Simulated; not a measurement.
An input for the program (MoS2 (layers cut from the bulk crystal)):

```yaml
crystal:
  lattice:
    - [3.1158716118, 0.0, 0.0]
    - [-1.5579358059, 2.6984239707, 0.0]
    - [0.0, 0.0, 52.6]
  atoms:
    - { symbol: S, position: [0.75, 0.25, 0.3600360148] }
    - { symbol: Mo, position: [0.0833333333, 0.9166666667, 0.3897436905] }
    - { symbol: S, position: [0.75, 0.25, 0.4194346753] }
    - { symbol: S, position: [0.0833333333, 0.9166666667, 0.4703538471] }
    - { symbol: Mo, position: [0.4166666667, 0.5833333333, 0.4999636025] }
    - { symbol: S, position: [0.0833333333, 0.9166666667, 0.529649471] }
    - { symbol: S, position: [0.4166666667, 0.5833333333, 0.5805773126] }
    - { symbol: Mo, position: [0.75, 0.25, 0.6102250258] }
    - { symbol: S, position: [0.4166666667, 0.5833333333, 0.6399639852] }
  periodic: [true, true, false]
kpoints:
  mp_grid: { grid: [9, 9, 1] }
  band_path:
    path:
      - [0.0, 0.0, 0.0]
      - [0.5, 0.0, 0.0]
      - [0.3333333333, 0.3333333333, 0.0]
      - [0.1666666667, 0.1666666667, 0.0]
    npoints: 1
hamiltonian:
  xc: hse06
scf:
  occupations: { method: fixed }
  n_extra_bands: 7
output:
  eigenvalues: true
  write_density: true
  write_potential: true
  elf: true
  volumetric_format: npy
```

```sh
dft run input.yaml --threads 3 --pin off --max-ram 92160MiB --backend cuda --events-out ev --progress --plain --runs-dir out --devices 1 --max-vram 13GiB
```

Question: Estimate wall time and host memory on 1 × NVIDIA H100 80GB HBM3 (shared by 6 runs) with 3 threads of AMD EPYC 7R13 (Zen 3), shared host.

It took 1.7 min; on shared hardware allow 52 s to 3.4 min. Peak host memory was 2.8 GiB. The sizes that set the cost: 8587 plane waves a state, 12 irreducible k points and 28 SCF cycles.

Exact exchange couples every pair of k points and filled bands, so it costs far more than a semilocal run.

[Paths, hosts, dates, memory and timing lines, banners, echoed tables and standing remarks are left out of the program output.]

[Logs are printed without paths, hosts, clocks, repeated set-up lines and the standing remarks that a program may print on its own settings, such as how far it seeks lower states.]

[Runs of the session that timed out or met a known fault of the program may be left out.]

[Cells called generated may have been cut or substituted from an entry of the Crystallography Open Database or the Materials Project.]

[Hosts, paths, dates, database ids (printed as entryN), source tags and the programs' standing remarks are cut or masked in the printed files.]
